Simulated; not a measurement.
# ρ(T) of CaSi3Ir (I4mm) in two numbers

Wanted: a compact model of ρ(T) for CaSi3Ir (I4mm) and a check of it.

The resistivities were computed with an electronic-structure code (DFT PBEsol, scalar-relativistic, plane waves, PAW) from the linearised Boltzmann equation with harmonic phonons, on q 4×4×4, k 12×12×12, scattering 20×20×20; the fit below is done by hand on them.

### Step 1. What is given

It takes space group I4mm (No. 107, tetragonal). Conventional cell: a = 4.171 Å, b = 4.171 Å, c = 9.833 Å, α = 90.00°, β = 90.00°, γ = 90.00°. Around Ca on site a lie 12 Si at 3.08 to 3.30 Å and 4 Ir at 3.29 Å. Si on site a is surrounded by 1 Ir at 2.34 Å and 4 Si at 2.56 Å and 4 Ca at 3.08 Å. Si on site b has 2 Ir at 2.36 Å and 6 Si at 2.56 to 2.95 Å and 4 Ca at 3.15 to 3.30 Å as nearest neighbours. Around Ir on site a lie 5 Si at 2.34 to 2.36 Å and 4 Ca at 3.29 Å.

This is the relaxed cell of the run, from steps not shown here.

The mean resistivity of the three axes from 50 to 800 K, with one row held back; the colder rows stay outside the fit and test it at the end:

```tsv
T (K)	ρ (μΩ cm)
50	1.258
80	3.838
100	5.993
150	11.97
200	?
273	26.62
300	29.70
400	40.78
500	51.51
600	62.02
800	82.50
```

No spin–orbit coupling, which matters for Ir.

### Step 2. Model and fit

Bloch and Grüneisen's form is ρ(T) = A (T/Θ)⁵ J₅(Θ/T), with J₅(z) the integral of x⁵/((eˣ − 1)(1 − e⁻ˣ)) from 0 to z. It goes as T⁵ far below Θ and as A T/(4Θ) far above. For a trial Θ the best A is the geometric mean of ρ/[(T/Θ)⁵ J₅] over the rows, and the scatter of that ratio measures the fit:

```tsv
Θ (K)	A (μΩ cm)	scatter (%)
178	60.88	26.1
236	87.58	14.6
266	103.5	8.5
296	121.2	5.1
326	140.8	9.0
370	173.4	19.0
444	240.2	36.7
```

The scatter is least at Θ = 296 K, with A = 121.2 μΩ cm (5.1 % r.m.s.).

```tsv
T (K)	computed	fit
50	1.258	1.156
80	3.838	4.170
100	5.993	6.530
150	11.97	12.47
273	26.62	26.20
300	29.70	29.11
400	40.78	39.73
500	51.51	50.21
600	62.02	60.61
800	82.50	81.29
```

### Step 3. Prediction and check

At T = 200 K, Θ/T = 1.480, J₅ = 1.065 and (T/Θ)⁵ = 0.1408, so the fit gives 18.18 μΩ cm. The computed value is 18.05 μΩ cm: the fit is off by +0.72 %. Outside its range, at 20 K, it gives 0.0212 against 0.0550 μΩ cm computed, 0.39 times that; at that temperature the run's own test moves by 5 % between meshes in the component that moves most. Among the rows used, the largest miss is +9.0 %, at 100 K.

### Step 4. Reading Θ and A

Θ = 296 K is 1.30 times ħω_log/k_B (228 K) and 0.47 of the highest phonon frequency (632 K). The high-temperature slope of the fit, A/(4Θ), is 0.102 μΩ cm/K. The same slope from the run's transport coupling and plasma energy, 2π k_B λ_tr/(ħ ε₀ ω_p²) with λ_tr = 0.544, 0.544, 0.548 (xx, yy, zz) and ħω_p = 4.29, 4.29, 4.82 (xx, yy, zz) eV, is 0.111 μΩ cm/K in the mean of the axes, +8.3 % from it. For comparison, the computed rows rise by 0.102 μΩ cm/K between the two hottest.

### Step 5. Outcome

* Θ: 296 K
* A: 121.2 μΩ cm
* scatter of the fit: 5.1 %
* held-back row at 200 K, fit against computed: 18.18 against 18.05 μΩ cm

What this shows: Two numbers, Θ = 296 K and A = 121 μΩ cm, hold the computed ρ(T) from 50 to 800 K within 5.08 % r.m.s. and predict the held-back row within 0.72 %. At 20 K, outside the rows fitted, it gives 0.39 times the computed value. The misses are not random: the largest is +9.0 %, at 100 K. By the run's own test the resistivity at 300 K moves by 3 % between its two finest scattering meshes, in the component that moves most. The mean hides an anisotropy: at 300 K the components are 31.7, 31.7, 25.6 (xx, yy, zz) μΩ cm. Spin–orbit coupling is left out. The fit describes the calculation: impurities, thermal expansion, changes of phase and anharmonicity are in neither.

Run time: 3.7 min on 1 × NVIDIA GB200 with 16 threads of Arm Neoverse V2, shared host (DFPT phonons and electron-phonon coupling, PBEsol, CaSi3Ir, 5 atoms, k-mesh 12×12×12, cutoff 420 eV, q-mesh 4×4×4, dense mesh 20×20×20).

[Logs are printed without paths, hosts, clocks, repeated set-up lines and the standing remarks that a program may print on its own settings, such as how far it seeks lower states.]

[Hosts, paths, dates, database ids (printed as entryN), source tags and the programs' standing remarks are cut or masked in the printed files.]
